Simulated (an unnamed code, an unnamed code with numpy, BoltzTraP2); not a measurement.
**Strain and the band edges of ZnCdSeS**

Aim: how do the band edges of ZnCdSeS move and split under small strains? The cell was relaxed beforehand at this level; its volume lies 6.1 % under that of the starting entry.

Calculated with the unnamed code; DFT PBEsol, scalar-relativistic, plane waves, PAW.

Report form: the programs' logs are mostly left out.

## 1. The structure

Symmetry: P3m1, No. 156, trigonal system. The conventional cell has a = 4.011 Å, b = 4.011 Å, c = 6.722 Å, α = 90.00°, β = 90.00°, γ = 120.00°. Nearest to Zn lie 3 S at 2.41 Å and 1 Se at 2.44 Å. Cd has 1 S at 2.51 Å and 3 Se at 2.57 Å nearest. Nearest to Se lie 1 Zn at 2.44 Å and 3 Cd at 2.57 Å. Nearest to S lie 3 Zn at 2.41 Å and 1 Cd at 2.51 Å. Farther neighbours and most contacts between anions are not listed.

As a file:

```cif
data_structure
_symmetry_space_group_name_H-M 'P 1'
_symmetry_Int_Tables_number 1
_cell_length_a 4.0109
_cell_length_b 4.0109
_cell_length_c 6.7222
_cell_angle_alpha 90.000
_cell_angle_beta 90.000
_cell_angle_gamma 120.000
_cell_volume 93.65
loop_
_atom_site_label
_atom_site_type_symbol
_atom_site_fract_x
_atom_site_fract_y
_atom_site_fract_z
_atom_site_occupancy
Zn1 Zn 0.33333 0.66667 0.98936 1
Cd2 Cd 0.00000 0.00000 0.51901 1
Se3 Se 0.33333 0.66667 0.35169 1
S4 S 0.00000 0.00000 0.89193 1
```

## 2. Tighter thresholds

The runs that follow take small differences, which need a base closer to rest than an ordinary relaxation gives.

Contents of input.yaml:

```yaml
crystal:
  lattice:
    - [4.010871083, -2.819e-07, 0.0]
    - [-2.0054352974, 3.4735163901, 0.0]
    - [0.0, 0.0, 6.7221720113]
  atoms:
    - { symbol: Zn, position: [0.3333333333, 0.6666666667, 0.9893637334] }
    - { symbol: Cd, position: [0.0, 0.0, 0.5190095205] }
    - { symbol: Se, position: [0.3333333333, 0.6666666667, 0.3516925404] }
    - { symbol: S, position: [0.0, 0.0, 0.8919342056] }
kpoints:
  mp_grid: { grid: [12, 12, 6] }
hamiltonian:
  xc: pbesol
scf:
  occupations: { method: fixed }
output:
  forces: true
  stress: true
  eigenvalues: true
relax:
  adjacent_minimum: "off"
  f_tol: 0.001
  max_steps: 60
  cell: { stress_tol: 0.01 }
```

Run with:

```sh
dft run input.yaml --threads 2 --pin off --max-ram 5120MiB --backend cpu --events-out ev --progress --plain --runs-dir out
```

Run time: 26 s. Hardware: 2 threads of Intel Xeon 6975P-C (Granite Rapids), shared host; peak memory 0.61 GiB.

Little changed from the start: no atom moved by 0.005 Å and no cell edge by 0.1 %.

Numbers from this step:

```
free energy                         : -17776.5258 eV
pressure                            : 4.92e-4 GPa
energy per atom                     : -4444.1315 eV
volume per atom                     : 23.41 Å³
VBM k                               : 0, 0, 0
CBM k                               : 0, 0, 0
gap on the ground-state mesh        : 0.5936 eV
direct gap on the ground-state mesh : 0.5936 eV
```

## 3. Curvature at the band edges

Central differences along 13 directions give the curvature at each extremum. Two step lengths are used, which the caption names.

Contents of input.yaml:

```yaml
crystal:
  lattice:
    - [4.0108638717, -2.819e-07, 0.0]
    - [-2.0054316917, 3.473510145, 0.0]
    - [0.0, 0.0, 6.7222779546]
  atoms:
    - { symbol: Zn, position: [0.3333333333, 0.6666666667, 0.989420726] }
    - { symbol: Cd, position: [0.0, 0.0, 0.5190145799] }
    - { symbol: Se, position: [0.3333333333, 0.6666666667, 0.3516685975] }
    - { symbol: S, position: [0.0, 0.0, 0.8918960966] }
kpoints:
  mp_grid: { grid: [12, 12, 6] }
hamiltonian:
  xc: pbesol
scf:
  occupations: { method: gaussian, width: 0.01 }
  n_extra_bands: 10
output:
  eigenvalues: true
  eigenstates:
    kpoints:
      - [0.0, 0.0, 0.0]
      - [0.00510679, -0.002553395, 0.0]
      - [0.0, 0.00442261, 0.0]
      - [0.0, 0.0, 0.00855907]
      - [0.003611046, 0.001321735, 0.0]
      - [0.003611046, -0.004932781, 0.0]
      - [0.003611046, -0.001805523, 0.006052177]
      - [0.003611046, -0.001805523, -0.006052177]
      [... 98 more points cut here ...]
checkpoint:
  read: start.run
  write: ck
  compress: false
  write_wavefunctions: false
  write_every: 100000
```

Elapsed: 11 s, on 2 threads; peak memory 0.59 GiB; 21 s of CPU time.

Numbers from this step:

```yaml
gap: 0.5936 eV
least_direct_gap_at_the_extrema: 0.5936 eV
```

Principal masses from central differences at 0.008 and 0.03 1/Å; none where several bands meet, where no mass tensor could be fitted or where the gap at the point is too small for a parabola. Band extrema:

```
      band  point  k1  k2  k3  valleys in the zone  degeneracy  E - E_VBM (eV)  direct gap there (eV)  m1 (m_e)  m2 (m_e)  m3 (m_e)  DOS mass of one valley (m_e)  conductivity mass (m_e)  non-parabolicity (1/eV)
conduction      Γ   0   0   0                    1           1          0.5936                 0.5936     0.091     0.091     0.109                        0.0967                   0.0963                      1.3
   valence      Γ   0   0   0                    1           2               0                 0.5936         -         -         -                             -                        -                        -
```

The refined gap is 0.594 eV, within a few meV of the value on the ground-state mesh.

## 4. Strained cell: uniform, +0.5 %

Uniform scaling of the cell gives the volume potentials and the stiffness against it.

The cell differs from the one that the last finished run ended in (a 4.011 → 4.031 Å, b 4.011 → 4.031 Å, c 6.722 → 6.756 Å).

Contents of input.yaml:

```yaml
crystal:
  lattice:
    - [4.0309181911, -2.833e-07, 0.0]
    - [-2.0154588502, 3.4908776957, 0.0]
    - [0.0, 0.0, 6.7558893443]
  atoms:
    - { symbol: Zn, position: [0.3333333333, 0.6666666667, 0.989420726] }
    - { symbol: Cd, position: [0.0, 0.0, 0.5190145799] }
    - { symbol: Se, position: [0.3333333333, 0.6666666667, 0.3516685975] }
    - { symbol: S, position: [0.0, 0.0, 0.8918960966] }
kpoints:
  mp_grid: { grid: [9, 9, 4] }
hamiltonian:
  xc: pbesol
scf:
  occupations: { method: gaussian, width: 0.01 }
  n_extra_bands: 8
output:
  forces: true
  stress: true
  eigenvalues: true
  eigenstates: { kpoints: [[0.0, 0.0, 0.0], [0.0, 0.0, 0.0]] }
  write_potential: true
  volumetric_format: npy
relax:
  adjacent_minimum: "off"
  f_tol: 0.002
  max_steps: 30
```

It took 12 s on 2 threads; peak memory 0.52 GiB; 24 s of CPU time.

No atom moved by 0.005 Å in the relaxation.

From the run's Fermi level; bands 1 to 27 are filled. Levels at the listed points:

```
k1  k2  k3  band 25 (eV)  band 26 (eV)  band 27 (eV)  band 28 (eV)  band 29 (eV)  band 30 (eV)
 0   0   0       -0.9095       -0.2825       -0.2825        0.2823         2.153         5.252
 0   0   0       -0.9095       -0.2825       -0.2825        0.2823         2.153         5.252
```

The pressure is -0.88 GPa.

## 5. Strained cell: uniform, -0.5 %

The same strain reversed: the difference of the two runs gives the linear term.

The cell differs from the one that the last finished run ended in (a 4.031 → 3.991 Å, b 4.031 → 3.991 Å, c 6.756 → 6.689 Å).

Edit input.yaml of step 4 so:

```diff
@@ -2,5 +2,5 @@
   lattice:
-    - [4.0309181911, -2.833e-07, 0.0]
-    - [-2.0154588502, 3.4908776957, 0.0]
-    - [0.0, 0.0, 6.7558893443]
+    - [3.9908095524, -2.805e-07, 0.0]
+    - [-1.9954045333, 3.4561425942, 0.0]
+    - [0.0, 0.0, 6.6886665648]
   atoms:
```

It took 13 s on 2 threads; peak memory 0.51 GiB.

Hardly anything moved in the relaxation; the energy changed by under 0.2 meV an atom.

From the run's Fermi level; bands 1 to 27 are filled. Levels at the listed points:

| k1 | k2 | k3 | band 25 (eV) | band 26 (eV) | band 27 (eV) | band 28 (eV) | band 29 (eV) | band 30 (eV) |
| --- | --- | --- | --- | --- | --- | --- | --- | --- |
| 0 | 0 | 0 | -0.9735 | -0.3111 | -0.3111 | 0.311 | 2.156 | 5.169 |
| 0 | 0 | 0 | -0.9735 | -0.3111 | -0.3111 | 0.311 | 2.156 | 5.169 |

The pressure is 0.94 GPa.

## 6. Strained cell: along x, +0.5 %

A stretch along x gives the potentials and stresses for that axis.

The cell differs from the one that the last finished run ended in (a 3.991 → 4.031 Å, b 3.991 → 4.016 Å, c 6.689 → 6.722 Å).

Edit input.yaml of step 5 so:

```diff
@@ -2,5 +2,5 @@
   lattice:
-    - [3.9908095524, -2.805e-07, 0.0]
-    - [-1.9954045333, 3.4561425942, 0.0]
-    - [0.0, 0.0, 6.6886665648]
+    - [4.0309181911, -2.819e-07, 0.0]
+    - [-2.0154588502, 3.473510145, 0.0]
+    - [0.0, 0.0, 6.7222779546]
   atoms:
```

The job ended after 28 s (2 threads; peak memory 0.62 GiB).

Step by step:

| step | energy less that of the first step (eV) | largest force component (eV/Å) |
| --- | --- | --- |
| 1 | 0.0000 | 0.0398 |
| 2 | -0.0002 | 0.0081 |
| 3 | -0.0002 | 0.0039 |
| 4 | -0.0002 | 0.0018 |

The run keeps the 2 symmetry operations that it works with, so distortions that break them were not tested.

Final coordinates:

```cif
data_structure
_symmetry_space_group_name_H-M 'P 1'
_symmetry_Int_Tables_number 1
_cell_length_a 4.0309
_cell_length_b 4.0159
_cell_length_c 6.7223
_cell_angle_alpha 90.000
_cell_angle_beta 90.000
_cell_angle_gamma 120.124
_cell_volume 94.12
loop_
_atom_site_label
_atom_site_type_symbol
_atom_site_fract_x
_atom_site_fract_y
_atom_site_fract_z
_atom_site_occupancy
Zn1 Zn 0.33294 0.66587 0.98937 1
Cd2 Cd 0.00014 0.00027 0.51860 1
Se3 Se 0.33433 0.66866 0.35206 1
S4 S 0.99927 0.99853 0.89197 1
```

From the run's Fermi level; bands 1 to 27 are filled. Levels at the listed points:

```
k1  k2  k3  band 25 (eV)  band 26 (eV)  band 27 (eV)  band 28 (eV)  band 29 (eV)  band 30 (eV)
 0   0   0       -0.9267       -0.3123       -0.2906        0.2906         2.138         5.189
 0   0   0       -0.9267       -0.3123       -0.2906        0.2906         2.138         5.189
```

From the first step to the last the energy fell by 0.000 eV, and the largest move was 0.007 Å (Se3).

## 7. Strained cell: along x, -0.5 %

The opposite sign, so that central differences cancel the even orders.

The cell differs from the one that the last finished run ended in (a 4.031 → 3.991 Å, b 4.016 → 4.006 Å, γ 120.1 → 119.9°).

Edit input.yaml of step 6 so:

```diff
@@ -2,4 +2,4 @@
   lattice:
-    - [4.0309181911, -2.819e-07, 0.0]
-    - [-2.0154588502, 3.473510145, 0.0]
+    - [3.9908095524, -2.819e-07, 0.0]
+    - [-1.9954045333, 3.473510145, 0.0]
     - [0.0, 0.0, 6.7222779546]
```

Elapsed: 27 s, on 2 threads; peak memory 0.62 GiB.

The steps of the relaxation:

| step | energy less that of the first step (eV) | largest force component (eV/Å) |
| --- | --- | --- |
| 1 | 0.0000 | 0.0414 |
| 2 | -0.0002 | 0.0089 |
| 3 | -0.0002 | 0.0043 |
| 4 | -0.0002 | 0.0016 |

Forces are held to the 2 operations that the run works with; a distortion that breaks them can't arise in this run.

The relaxed structure:

```
Zn Cd Se S
1.0
     3.99081    0.00000    0.00000
    -1.99540    3.47351    0.00000
     0.00000    0.00000    6.72228
Zn Cd Se S
1 1 1 1
Cartesian
  0.0000 2.3183 6.6517
  0.0000 -0.0009 3.4917
  0.0000 2.3087 2.3613
  0.0000 0.0052 5.9950
```

From the run's Fermi level; bands 1 to 27 are filled. Levels at the listed points:

| k1 | k2 | k3 | band 25 (eV) | band 26 (eV) | band 27 (eV) | band 28 (eV) | band 29 (eV) | band 30 (eV) |
| --- | --- | --- | --- | --- | --- | --- | --- | --- |
| 0 | 0 | 0 | -0.9672 | -0.3139 | -0.2915 | 0.2915 | 2.16 | 5.175 |
| 0 | 0 | 0 | -0.9672 | -0.3139 | -0.2915 | 0.2915 | 2.16 | 5.175 |

## 8. Strained cell: along z, +0.5 %

A stretch along z gives the potentials and stresses for that axis.

The cell differs from the one that the last finished run ended in (a 3.991 → 4.011 Å, c 6.722 → 6.756 Å; other edges change by under 0.2 %).

Edit input.yaml of step 7 so:

```diff
@@ -2,5 +2,5 @@
   lattice:
-    - [3.9908095524, -2.819e-07, 0.0]
-    - [-1.9954045333, 3.473510145, 0.0]
-    - [0.0, 0.0, 6.7222779546]
+    - [4.0108638717, -2.819e-07, 0.0]
+    - [-2.0054316917, 3.473510145, 0.0]
+    - [0.0, 0.0, 6.7558893443]
   atoms:
```

Run time: 18 s. Hardware: 2 threads; peak memory 0.52 GiB.

From the run's Fermi level; bands 1 to 27 are filled. Levels at the listed points:

```csv
k1,k2,k3,band 25 (eV),band 26 (eV),band 27 (eV),band 28 (eV),band 29 (eV),band 30 (eV)
0,0,0,-0.9497,-0.283,-0.283,0.2829,2.175,5.238
0,0,0,-0.9497,-0.283,-0.283,0.2829,2.175,5.238
```

## 9. Strained cell: along z, -0.5 %

The cell differs from the one that the last finished run ended in (c 6.756 → 6.689 Å).

Edit input.yaml of step 8 so:

```diff
@@ -4,3 +4,3 @@
     - [-2.0054316917, 3.473510145, 0.0]
-    - [0.0, 0.0, 6.7558893443]
+    - [0.0, 0.0, 6.6886665648]
   atoms:
```

Elapsed: 16 s, on 2 threads; peak memory 0.52 GiB.

From the run's Fermi level; bands 1 to 27 are filled. Levels at the listed points:

```
k1  k2  k3  band 25 (eV)  band 26 (eV)  band 27 (eV)  band 28 (eV)  band 29 (eV)  band 30 (eV)
 0   0   0       -0.9333       -0.3099       -0.3099        0.3098         2.134         5.184
 0   0   0       -0.9333       -0.3099       -0.3099        0.3098         2.134         5.184
```

## 10. Deformation potentials

Levels of different cells share no zero. Differences between bands need none; single edges are taken against the potential at the nuclei and a deep semicore band.

This step: DFT PBEsol, scalar-relativistic, plane waves, PAW (unnamed code with numpy post-processing).

This step gave:

```
modulus for uniform scaling (Voigt)     : 60.6 GPa
conduction volume potential             : -4.571 eV, from the deepest semicore band
valence volume potential                : -2.663 eV, from the deepest semicore band
longitudinal constants                  : 84.3, 84.3, 118.2 GPa, along x, y and z of the run's Cartesian frame, ions relaxed
effective acoustic potentials           : 4.74, 3.3 eV, electrons and holes, as the scattering model takes them: the volume part, with a shear part where a uniaxial potential or b and d were obtained; below cubic symmetry the r.m.s. over the strain directions that were run, each counted once
bulk modulus                            : 59.6 GPa
volume deformation potential of the gap : -1.908 eV, dE_gap/dlnV
pressure coefficient of the gap         : 23 meV/GPa
```

Central differences at +-0.005; hydro per unit volume strain; mean over a degenerate set; potential at the nuclei: smooth potential under a Gaussian of 0.2 Å, mean over atoms; neither reference gives absolute potentials. Deformation, by row:

```csv
strain,band,point,kx (Å⁻¹),ky (Å⁻¹),kz (Å⁻¹),"dE/d(strain), from the electrostatic potential at the nuclei (eV)",the same from the deepest semicore band (eV),lowest branch less the mean (eV),highest branch less the mean (eV)
hydro,conduction,Γ,0,0,0,-5.261,-4.571,-,-
hydro,valence,Γ,0,0,0,-3.353,-2.663,0,0
xx,conduction,Γ,0,0,0,-4.918,-4.324,-,-
xx,valence,Γ,0,0,0,-4.701,-4.107,-2.205,2.205
zz,conduction,Γ,0,0,0,-5.977,-5.12,-,-
zz,valence,Γ,0,0,0,-0.59,0.266,0,0
```

One per cent more volume, by uniform scaling, moves the gap of 0.59 eV by -19 meV.

## 11. What came out

| Item | Value |
| --- | --- |
| modulus for uniform scaling (Voigt) | 60.6 GPa |
| conduction volume potential | -4.571 eV, from the deepest semicore band |
| valence volume potential | -2.663 eV, from the deepest semicore band |
| longitudinal constants | 84.3, 84.3, 118.2 GPa, along x, y and z of the run's Cartesian frame, ions relaxed |
| effective acoustic potentials | 4.74, 3.3 eV, electrons and holes, as the scattering model takes them: the volume part, with a shear part where a uniaxial potential or b and d were obtained; below cubic symmetry the r.m.s. over the strain directions that were run, each counted once |
| bulk modulus | 59.6 GPa |
| volume deformation potential of the gap | -1.908 eV, dE_gap/dlnV |
| pressure coefficient of the gap | 23 meV/GPa |

The gap changes by -1.91 eV per unit of uniform volume strain, and by 23 meV per GPa of hydrostatic pressure. Uniform shrinking of the cell opens the gap. Pressure strains the axes unevenly, so the pressure coefficient follows from the strain along each axis and is not the volume potential over the bulk modulus. Differences between bands need no reference. Shifts of a single edge depend on the reference, and neither one used here is absolute. Spin–orbit coupling is left out, which can shift and split bands of the heavier elements. Below cubic symmetry pressure strains the axes unequally, so the pressure coefficient is built from the potentials along the axes and differs from −a/B.

[Launcher and loader lines and one remark on files are left out of these logs.]

[Logs are printed without paths, hosts, clocks, repeated set-up lines and the standing remarks that a program may print on its own settings, such as how far it seeks lower states.]

[Hosts, paths, dates, database ids (printed as entryN), source tags and the programs' standing remarks are cut or masked in the printed files.]
